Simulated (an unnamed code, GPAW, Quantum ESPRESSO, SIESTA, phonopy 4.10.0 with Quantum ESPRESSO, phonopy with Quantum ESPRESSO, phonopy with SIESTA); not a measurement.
## Ruthenium (P6_3/mmc): bases and programs for finite displacements

Aim: the phonons of Ruthenium (P6_3/mmc) from the forces of several programs and bases.

Calculated with Quantum ESPRESSO 7.5; DFT LDA, scalar-relativistic, plane waves, JTH PAW pseudopotentials (first level).

This is a report of a sequence of runs, with most program output left out.

**1. Starting point**

The structure is hexagonal, space group P6_3/mmc (No. 194). The conventional cell has a = 2.706 Å, b = 2.706 Å, c = 4.282 Å, α = 90.00°, β = 90.00°, γ = 120.00°. Nearest to Ru lie 12 Ru at 2.65 to 2.71 Å.

**2. A probe with smearing**

A cheap run with smearing and empty bands tells whether the crystal has a gap, which sets the smearing width and the k meshes later on.

This step: DFT LDA, scalar-relativistic, plane waves, PAW; PAW set soft_1 (unnamed code).

The input, input.yaml:

```yaml
crystal:
  lattice:
    - [2.7058, 0.0, 0.0]
    - [-1.3529, 2.3432915376, 0.0]
    - [0.0, 0.0, 4.2819]
  atoms:
    - { symbol: Ru, position: [0.3333333333, 0.6666666667, 0.25] }
    - { symbol: Ru, position: [0.6666666667, 0.3333333333, 0.75] }
kpoints:
  mp_grid: { grid: [9, 9, 4] }
hamiltonian:
  xc: lda
  pseudopotentials: { kind: paw, paw: { folder: soft_1 }, xc_functional: pbe }
scf:
  occupations: { method: gaussian, width: 0.1 }
output:
  forces: true
  stress: true
  eigenvalues: true
```

On the command line:

```console
$ dft run input.yaml --threads 4 --pin off --max-ram 9216MiB --backend cpu --events-out ev --progress --plain --runs-dir out
```

The job ended after 1 s (4 threads of Arm Neoverse V1, shared host; peak memory 0.27 GiB; 1.8 s of CPU time).

Worked out from the results:

- pressure: -12.11 GPa
- volume per atom: 13.57 Å³
- gap on the k-mesh: 0 eV

No gap opens on this mesh, so smearing is kept; the start stands at -12 GPa.

**3. The level's own cell, Quantum ESPRESSO LDA**

A level has its own equilibrium cell, which is sought here; levels that aren't relaxed below take the first one's cell. Plane waves with JTH PAW potentials: the basis doesn't move with the atoms and converges with the cutoff.

This step: DFT LDA, scalar-relativistic, plane waves, JTH PAW pseudopotentials (Quantum ESPRESSO 7.5).

The input, relax.py:

```python
import os
import numpy as np
from ase.io import read, write
from ase.calculators.espresso import Espresso, EspressoProfile
from ase.constraints import FixSymmetry
from ase.optimize import BFGS
from ase.filters import FrechetCellFilter

def calculator(label):
    return Espresso(profile=EspressoProfile(command='mpirun -n 4 pw.x -nk 4', pseudo_dir=os.path.abspath('pseudo')), directory=label,
                    pseudopotentials={'Ru': 'Ru.upf'}, kpts=(18, 18, 10),
                    input_data=dict(ecutwfc=54.0, ecutrho=270.0, occupations='smearing', smearing='fd', degauss=0.00735, conv_thr=1e-10,
                                    mixing_beta=0.7, electron_maxstep=200, tprnfor=True, tstress=True, disk_io='none'))

atoms = read('POSCAR')
atoms.set_constraint(FixSymmetry(atoms, symprec=1e-3))
atoms.calc = calculator('relax')
opt = BFGS(FrechetCellFilter(atoms), trajectory='relax.traj')
if not opt.run(fmax=0.002, steps=80):
    raise RuntimeError('relaxation not converged')
print('cell', atoms.cell.cellpar().round(4), 'volume per atom', round(atoms.get_volume() / len(atoms), 4))
```

The input, POSCAR:

```
Ru
 1.0000000000000000
     2.7058000000000000    0.0000000000000000    0.0000000000000000
    -1.3529000000000000    2.3432915375999999    0.0000000000000000
     0.0000000000000000    0.0000000000000000    4.2819000000000003
 Ru 
   2
Direct
  0.3333333333000000  0.6666666667000000  0.2500000000000000
  0.6666666667000000  0.3333333333000000  0.7500000000000000
```

On the command line:

```console
$ python relax.py
```

Step by step:

```csv
step,energy less that of the first step (eV),volume (Å³)
1,0.0000,27.15
2,-0.0329,26.55
3,-0.0388,26.14
4,-0.0389,26.16
5,-0.0389,26.16
6,0.3859,24.95
7,-0.0389,26.16
```

```csv
"conventional cell, symmetrised",before,after,change
a (Å),2.706,2.674,-1.2 %
b (Å),2.706,2.674,-1.2 %
c (Å),4.282,4.224,-1.3 %
volume (Å³/atom),13.57,13.08,-3.6 %
```

Final coordinates:

```
CELL_PARAMETERS angstrom
2.67422 0.00000 0.00000
-1.33711 2.31594 0.00000
0.00000 0.00000 4.22437
ATOMIC_POSITIONS crystal
Ru 0.33333 0.66667 0.25000
Ru 0.66667 0.33333 0.75000
```

Worked out from the results:

| Item | Value |
| --- | --- |
| volume per atom | 13.08 Å³ |

The cutoff is raised for this step, since the stress converges more slowly than the forces and a low one would shrink the cell.

**4. Displaced cells, Quantum ESPRESSO LDA (own cell)**

Moving one atom of a 2×2×2 supercell by 0.02 Å and reading all forces gives a row of force constants; symmetry keeps the number of cells small.

The input, forces.py:

```python
import os
import numpy as np
from ase.io import read, write
from ase.calculators.espresso import Espresso, EspressoProfile
from glob import glob

def calculator(label):
    return Espresso(profile=EspressoProfile(command='mpirun -n 4 pw.x -nk 4', pseudo_dir=os.path.abspath('pseudo')), directory=label,
                    pseudopotentials={'Ru': 'Ru.upf'}, kpts=(8, 8, 4),
                    input_data=dict(ecutwfc=40.0, ecutrho=200.0, occupations='smearing', smearing='fd', degauss=0.00735, conv_thr=1e-10,
                                    mixing_beta=0.7, electron_maxstep=200, tprnfor=True, tstress=False, disk_io='none'))

forces = []
for name in sorted(glob('POSCAR-*')):
    atoms = read(name, format='vasp')
    atoms.calc = calculator(name.replace('POSCAR', 'disp'))
    forces.append(atoms.get_forces())
    print(name, 'energy', round(atoms.get_potential_energy(), 6), 'eV  largest force', round(float(abs(forces[-1]).max()), 5), 'eV/A', flush=True)
np.save('forces.npy', np.array(forces))
```

The input, POSCAR:

```
Ru
 1.0000000000000000
     2.6742220072981531    0.0000000000000000    0.0000000000000000
    -1.3371110036490768    2.3159441936796150    0.0000000000000000
     0.0000000000000000    0.0000000000000000    4.2243697999999998
 Ru 
   2
Direct
  0.3333333333333333  0.6666666666666666  0.2500000000000000
  0.6666666666666666  0.3333333333333333  0.7500000000000000
```

The input, displace.py:

```python
import phonopy
from phonopy.interface.calculator import read_crystal_structure, write_supercells_with_displacements

cell, info = read_crystal_structure('POSCAR', interface_mode='vasp')
ph = phonopy.Phonopy(cell, supercell_matrix=[2, 2, 2], primitive_matrix='P')
ph.generate_displacements(distance=0.02)
write_supercells_with_displacements('vasp', ph.supercell, ph.supercells_with_displacements)
ph.save('phonopy_disp.yaml')
print(len(ph.supercells_with_displacements), 'displaced supercells of', len(ph.supercell), 'atoms')
```

On the command line:

```console
$ python displace.py
$ python forces.py
```

The largest force component is 0.25 eV/Å. The forces are taken at 40 Ry, well under the cutoff of the relaxation, so they carry a larger basis error.

**5. From forces to phonons, Quantum ESPRESSO LDA (own cell)**

Forces over shifts give the constants, symmetry fills in the rest, and the drift of the forces is removed so that the acoustic modes vanish at Γ. Only wavevectors that fit the supercell are exact.

The input, phonons.py:

```python
import numpy as np
import phonopy

ph = phonopy.load('phonopy_disp.yaml', produce_fc=False, is_nac=False)
f = np.load('forces.npy')
ph.forces = f - f.mean(axis=1, keepdims=True)
ph.produce_force_constants()
ph.symmetrize_force_constants()
ph.run_mesh([2, 2, 2], is_gamma_center=True)
for q, w, x in zip(ph.mesh.qpoints, ph.mesh.weights, ph.mesh.frequencies):
    print('q', np.round(q, 4), 'weight', w, 'THz', np.round(x, 3))
ph.run_mesh([15, 15, 15], is_gamma_center=True)
ph.run_thermal_properties(temperatures=[100, 300], cutoff_frequency=0.05)
for t, F, S, C in zip(*ph.thermal_properties.thermal_properties):
    print(f'T {t:.0f} K  F {F:.3f} kJ/mol  S {S:.3f} J/K/mol  Cv {C:.3f} J/K/mol')
```

On the command line:

```console
$ python phonons.py
```

Numbers from this step:

```yaml
share_of_modes_beyond_3i_cm_minus1_on_the_dense_interpolated_mesh: 0
lowest_frequency_on_the_path: 0 cm⁻¹
highest_optical_zone_centre_mode_no_lo_to_term: 267.1 cm⁻¹
lowest_optical_zone_centre_mode: 204.1 cm⁻¹
lowest_mode_on_the_q_mesh_acoustic_ones_at_the_zone_centre_apart: 143.7 cm⁻¹
```

No LO-TO term; unit eigenvectors of the mass-weighted matrix. Modes at Γ:

```csv
mode,frequency (cm⁻¹)
1,0.0
2,0.0
3,0.0
4,204.1
5,204.1
6,267.1
```

Displacements in mode 5 (204.1 cm⁻¹), the largest set to 1:
```
Ru1  0.00  1.00  0.00
Ru2  0.00 -1.00  0.00
```

Displacements in mode 6 (267.1 cm⁻¹), the largest set to 1:
```
Ru1  0.00  0.00  1.00
Ru2  0.00  0.00 -1.00
```

Frequencies (cm⁻¹) at each irreducible wavevector; negative means imaginary. Frequencies by wavevector:

```csv
q (fractions),star,mode 1,mode 2,mode 3,mode 4,mode 5,mode 6
0 0 0,1,0,0,0,204.1,204.1,267.1
-0.5 0 0,3,144.4,182,187.7,218.4,220.8,224.9
0 0 -0.5,1,143.7,143.7,143.7,143.7,222.9,222.9
-0.5 0 -0.5,3,166.5,166.5,190.4,190.4,262.2,262.2
```

Phonopy, no LO-TO term. The phonon branches at the labelled points (cm⁻¹):

```csv
point,branch 1,branch 2,branch 3,branch 4,branch 5,branch 6
Γ,0,0,0,204,204,267
halfway,101,114,143,213,222,238
M,144,182,188,218,221,225
halfway,161,181,188,215,217,232
K,182,184,184,211,211,237
halfway,118,128,156,218,224,230
Γ,0,0,0,204,204,267
halfway,78,78,132,188,188,261
A,144,144,144,144,223,223
halfway,162,162,169,169,239,239
L,166,166,190,190,262,262
halfway,159,159,205,205,260,260
H,155,155,216,216,259,259
halfway,160,160,180,180,243,243
A,144,144,144,144,223,223
jump to L,166,166,190,190,262,262
halfway,160,170,175,213,244,247
M,144,182,188,218,221,225
jump to H,155,155,216,216,259,259
halfway,164,164,194,232,241,241
K,182,184,184,211,211,237
```

The lowest mode on the 2×2×2 mesh, acoustic ones at Γ apart, lies at 144 cm⁻¹.

**6. Relaxing the cell, GPAW LDA**

A level has its own equilibrium cell, which is sought here; levels that aren't relaxed below take the first one's cell. Plane waves don't move with the atoms and converge with the cutoff; the PAW setups add fixed atomic parts.

This step: DFT LDA, scalar-relativistic, plane waves, GPAW PAW setups (GPAW 26.7.0).

The input, relax.py:

```python
import os
import numpy as np
from ase.io import read, write
from gpaw import GPAW, PW, FermiDirac
from ase.constraints import FixSymmetry
from ase.optimize import BFGS
from ase.filters import FrechetCellFilter

def calculator(label):
    return GPAW(mode=PW(650), xc='LDA', kpts={'size': (18, 18, 10), 'gamma': True}, occupations=FermiDirac(0.1),
                convergence={'forces': 1e-4, 'density': 1e-7}, maxiter=200, txt=label + '.txt')

atoms = read('POSCAR')
atoms.set_constraint(FixSymmetry(atoms, symprec=1e-3))
atoms.calc = calculator('relax')
opt = BFGS(FrechetCellFilter(atoms), trajectory='relax.traj')
if not opt.run(fmax=0.002, steps=80):
    raise RuntimeError('relaxation not converged')
print('cell', atoms.cell.cellpar().round(4), 'volume per atom', round(atoms.get_volume() / len(atoms), 4))
```

POSCAR is that of step 4.

On the command line:

```console
$ mpirun -n 4 gpaw python relax.py
```

Relaxation path:

```csv
step,energy less that of the first step (eV),volume (Å³)
1,0.0000,26.16
2,-0.0003,26.10
3,-0.0003,26.06
```

```csv
"conventional cell, symmetrised",before,after,change
a (Å),2.674,2.671,-0.1 %
b (Å),2.674,2.671,-0.1 %
c (Å),4.224,4.218,-0.1 %
volume (Å³/atom),13.08,13.03,-0.4 %
```

Final coordinates:

```cif
data_structure
_symmetry_space_group_name_H-M 'P 1'
_symmetry_Int_Tables_number 1
_cell_length_a 2.6707
_cell_length_b 2.6707
_cell_length_c 4.2182
_cell_angle_alpha 90.000
_cell_angle_beta 90.000
_cell_angle_gamma 120.000
_cell_volume 26.06
loop_
_atom_site_label
_atom_site_type_symbol
_atom_site_fract_x
_atom_site_fract_y
_atom_site_fract_z
_atom_site_occupancy
Ru1 Ru 0.33333 0.66667 0.25000 1
Ru2 Ru 0.66667 0.33333 0.75000 1
```

Worked out from the results:

- volume per atom: 13.03 Å³

Its volume is 0.4 % below that of the first level. The cutoff is raised for this step, since the stress converges more slowly than the forces and a low one would shrink the cell.

**7. Displaced cells, GPAW LDA (own cell)**

The input, forces.py:

```python
import os
import numpy as np
from ase.io import read, write
from gpaw import GPAW, PW, FermiDirac
from glob import glob
from ase.parallel import parprint, world

def calculator(label):
    return GPAW(mode=PW(600), xc='LDA', kpts={'size': (8, 8, 4), 'gamma': True}, occupations=FermiDirac(0.1),
                convergence={'forces': 1e-4, 'density': 1e-7}, maxiter=200, txt=label + '.txt')

forces = []
for name in sorted(glob('POSCAR-*')):
    atoms = read(name, format='vasp')
    atoms.calc = calculator(name.replace('POSCAR', 'disp'))
    forces.append(atoms.get_forces())
    parprint(name, 'energy', round(atoms.get_potential_energy(), 6), 'eV  largest force', round(float(abs(forces[-1]).max()), 5), 'eV/A', flush=True)
if world.rank == 0:
    np.save('forces.npy', np.array(forces))
```

The input, POSCAR:

```
Ru
 1.0000000000000000
     2.6707313774343926    0.0000000000000000    0.0000000000000000
    -1.3353656887171963    2.3129212195423898    0.0000000000000000
     0.0000000000000000    0.0000000000000000    4.2182130999999989
 Ru 
   2
Direct
  0.3333333333333333  0.6666666666666666  0.2500000000000000
  0.6666666666666666  0.3333333333333333  0.7500000000000000
```

displace.py is that of step 4.

On the command line:

```console
$ python displace.py
$ mpirun -n 4 gpaw python forces.py
```

The run was cut off at its time limit.

The time allotted to this level ran out, so this level gives no phonons.

**8. Relaxing the cell, SIESTA LDA DZP**

A level has its own equilibrium cell, which is sought here; levels that aren't relaxed below take the first one's cell. Strictly confined atomic orbitals (DZP) keep the basis small; forces then carry an error of the basis and a ripple from the real-space grid.

This step: DFT LDA, numerical atomic orbitals (DZP), PseudoDojo norm-conserving pseudopotentials converted to PSML (SIESTA 5.4.2).

The input, relax.py:

```python
import os
import numpy as np
from ase.io import read, write
from ase.units import Rydberg
from ase.calculators.siesta import Siesta
from ase.calculators.siesta.parameters import Species
from ase.constraints import FixSymmetry
from ase.optimize import BFGS
from ase.filters import FrechetCellFilter

def calculator(label):
    return Siesta(label='siesta', directory=label, command='mpirun -n 4 siesta < PREFIX.fdf > PREFIX.out', xc='PW92', basis_set='DZP',
                  energy_shift=0.005 * Rydberg, mesh_cutoff=800 * Rydberg, spin='non-polarized', pseudo_path=os.path.abspath('pseudo'), symlink_pseudos=True,
                  species=[Species(symbol=e, basis_set='DZP', pseudopotential=e + '.psml') for e in ['Ru']],
                  fdf_arguments={'kgrid.MonkhorstPack': ['18 0 0 0.0', '0 18 0 0.0', '0 0 10 0.0'], 'SCF.DM.Tolerance': 1e-6, 'MaxSCFIterations': 200, 'SCF.MustConverge': True,
                                 'ElectronicTemperature': '0.1 eV', 'SCF.Mixer.Weight': 0.2, 'SCF.Mixer.History': 8, 'Diag.ParallelOverK': True,
                                 'Grid.CellSampling': ['0.5 0.5 0.0', '0.5 0.0 0.5', '0.0 0.5 0.5']})

atoms = read('POSCAR')
atoms.set_constraint(FixSymmetry(atoms, symprec=1e-3))
atoms.calc = calculator('relax')
opt = BFGS(FrechetCellFilter(atoms), trajectory='relax.traj')
if not opt.run(fmax=0.002, steps=80):
    raise RuntimeError('relaxation not converged')
print('cell', atoms.cell.cellpar().round(4), 'volume per atom', round(atoms.get_volume() / len(atoms), 4))
```

The input, POSCAR:

```
Ru
 1.0000000000000000
     2.6742220072981531    0.0000000000000000    0.0000000000000000
    -1.3371110036490768    2.3159441936796150    0.0000000000000000
     0.0000000000000000    0.0000000000000000    4.2243697999999998
 Ru 
   2
Direct
  0.3333333333333333  0.6666666666666666  0.2500000000000000
  0.6666666666666666  0.3333333333333333  0.7500000000000000
```

On the command line:

```console
$ python relax.py
```

The steps of the relaxation:

```csv
step,energy less that of the first step (eV),largest force (eV/Å),volume (Å³)
1,0.0000,0.0000,26.16
2,-0.0039,0.0007,26.37
3,-0.0045,0.0005,26.48
4,-0.0045,0.0008,26.49
5,-0.0045,0.0006,26.49
6,-0.0045,0.0005,26.49
```

```csv
"conventional cell, symmetrised",before,after,change
a (Å),2.674,2.684,+0.4 %
b (Å),2.674,2.684,+0.4 %
c (Å),4.224,4.247,+0.5 %
volume (Å³/atom),13.08,13.24,+1.2 %
```

The relaxed structure:

```
CELL_PARAMETERS angstrom
2.68363 0.00000 0.00000
-1.34182 2.32410 0.00000
0.00000 0.00000 4.24692
ATOMIC_POSITIONS crystal
Ru 0.33333 0.66667 0.25000
Ru 0.66667 0.33333 0.75000
```

Worked out from the results:

| Item | Value |
| --- | --- |
| volume per atom | 13.24 Å³ |

Its volume is 1.2 % above that of the first level.

**9. Displaced cells, SIESTA LDA DZP (own cell)**

The input, forces.py:

```python
import os
import numpy as np
from ase.io import read, write
from ase.units import Rydberg
from ase.calculators.siesta import Siesta
from ase.calculators.siesta.parameters import Species
from glob import glob

def calculator(label):
    return Siesta(label='siesta', directory=label, command='mpirun -n 4 siesta < PREFIX.fdf > PREFIX.out', xc='PW92', basis_set='DZP',
                  energy_shift=0.005 * Rydberg, mesh_cutoff=800 * Rydberg, spin='non-polarized', pseudo_path=os.path.abspath('pseudo'), symlink_pseudos=True,
                  species=[Species(symbol=e, basis_set='DZP', pseudopotential=e + '.psml') for e in ['Ru']],
                  fdf_arguments={'kgrid.MonkhorstPack': ['8 0 0 0.0', '0 8 0 0.0', '0 0 4 0.0'], 'SCF.DM.Tolerance': 1e-6, 'MaxSCFIterations': 200, 'SCF.MustConverge': True,
                                 'ElectronicTemperature': '0.1 eV', 'SCF.Mixer.Weight': 0.2, 'SCF.Mixer.History': 8, 'Diag.ParallelOverK': True,
                                 'Grid.CellSampling': ['0.5 0.5 0.0', '0.5 0.0 0.5', '0.0 0.5 0.5']})

forces = []
for name in sorted(glob('POSCAR-*')):
    atoms = read(name, format='vasp')
    atoms.calc = calculator(name.replace('POSCAR', 'disp'))
    forces.append(atoms.get_forces())
    print(name, 'energy', round(atoms.get_potential_energy(), 6), 'eV  largest force', round(float(abs(forces[-1]).max()), 5), 'eV/A', flush=True)
np.save('forces.npy', np.array(forces))
```

The input, POSCAR:

```
Ru
 1.0000000000000000
     2.6836340970773445    0.0000000000000000    0.0000000000000000
    -1.3418170235386724    2.3240953169648511    0.0000000000000000
     0.0000000000000000    0.0000000000000000    4.2469225000000002
 Ru 
   2
Direct
  0.3333333333333333  0.6666666666666666  0.2500000000000000
  0.6666666666666666  0.3333333333333333  0.7500000000000000
```

displace.py is that of step 7.

On the command line:

```console
$ python displace.py
$ python forces.py
```

Numbers from this step:

```yaml
net_force_left_over_by_displaced_cell: 2.50e-4 eV/Å
```

The largest force component is 0.28 eV/Å.

(Part 1 of 2 ends here.)

[Host names and launcher messages were left out of these logs when they were recorded.]

[Logs are printed without paths, hosts, clocks, repeated set-up lines and the standing remarks that a program may print on its own settings, such as how far it seeks lower states.]

[Hosts, paths, dates, database ids (printed as entryN), source tags and the programs' standing remarks are cut or masked in the printed files.]
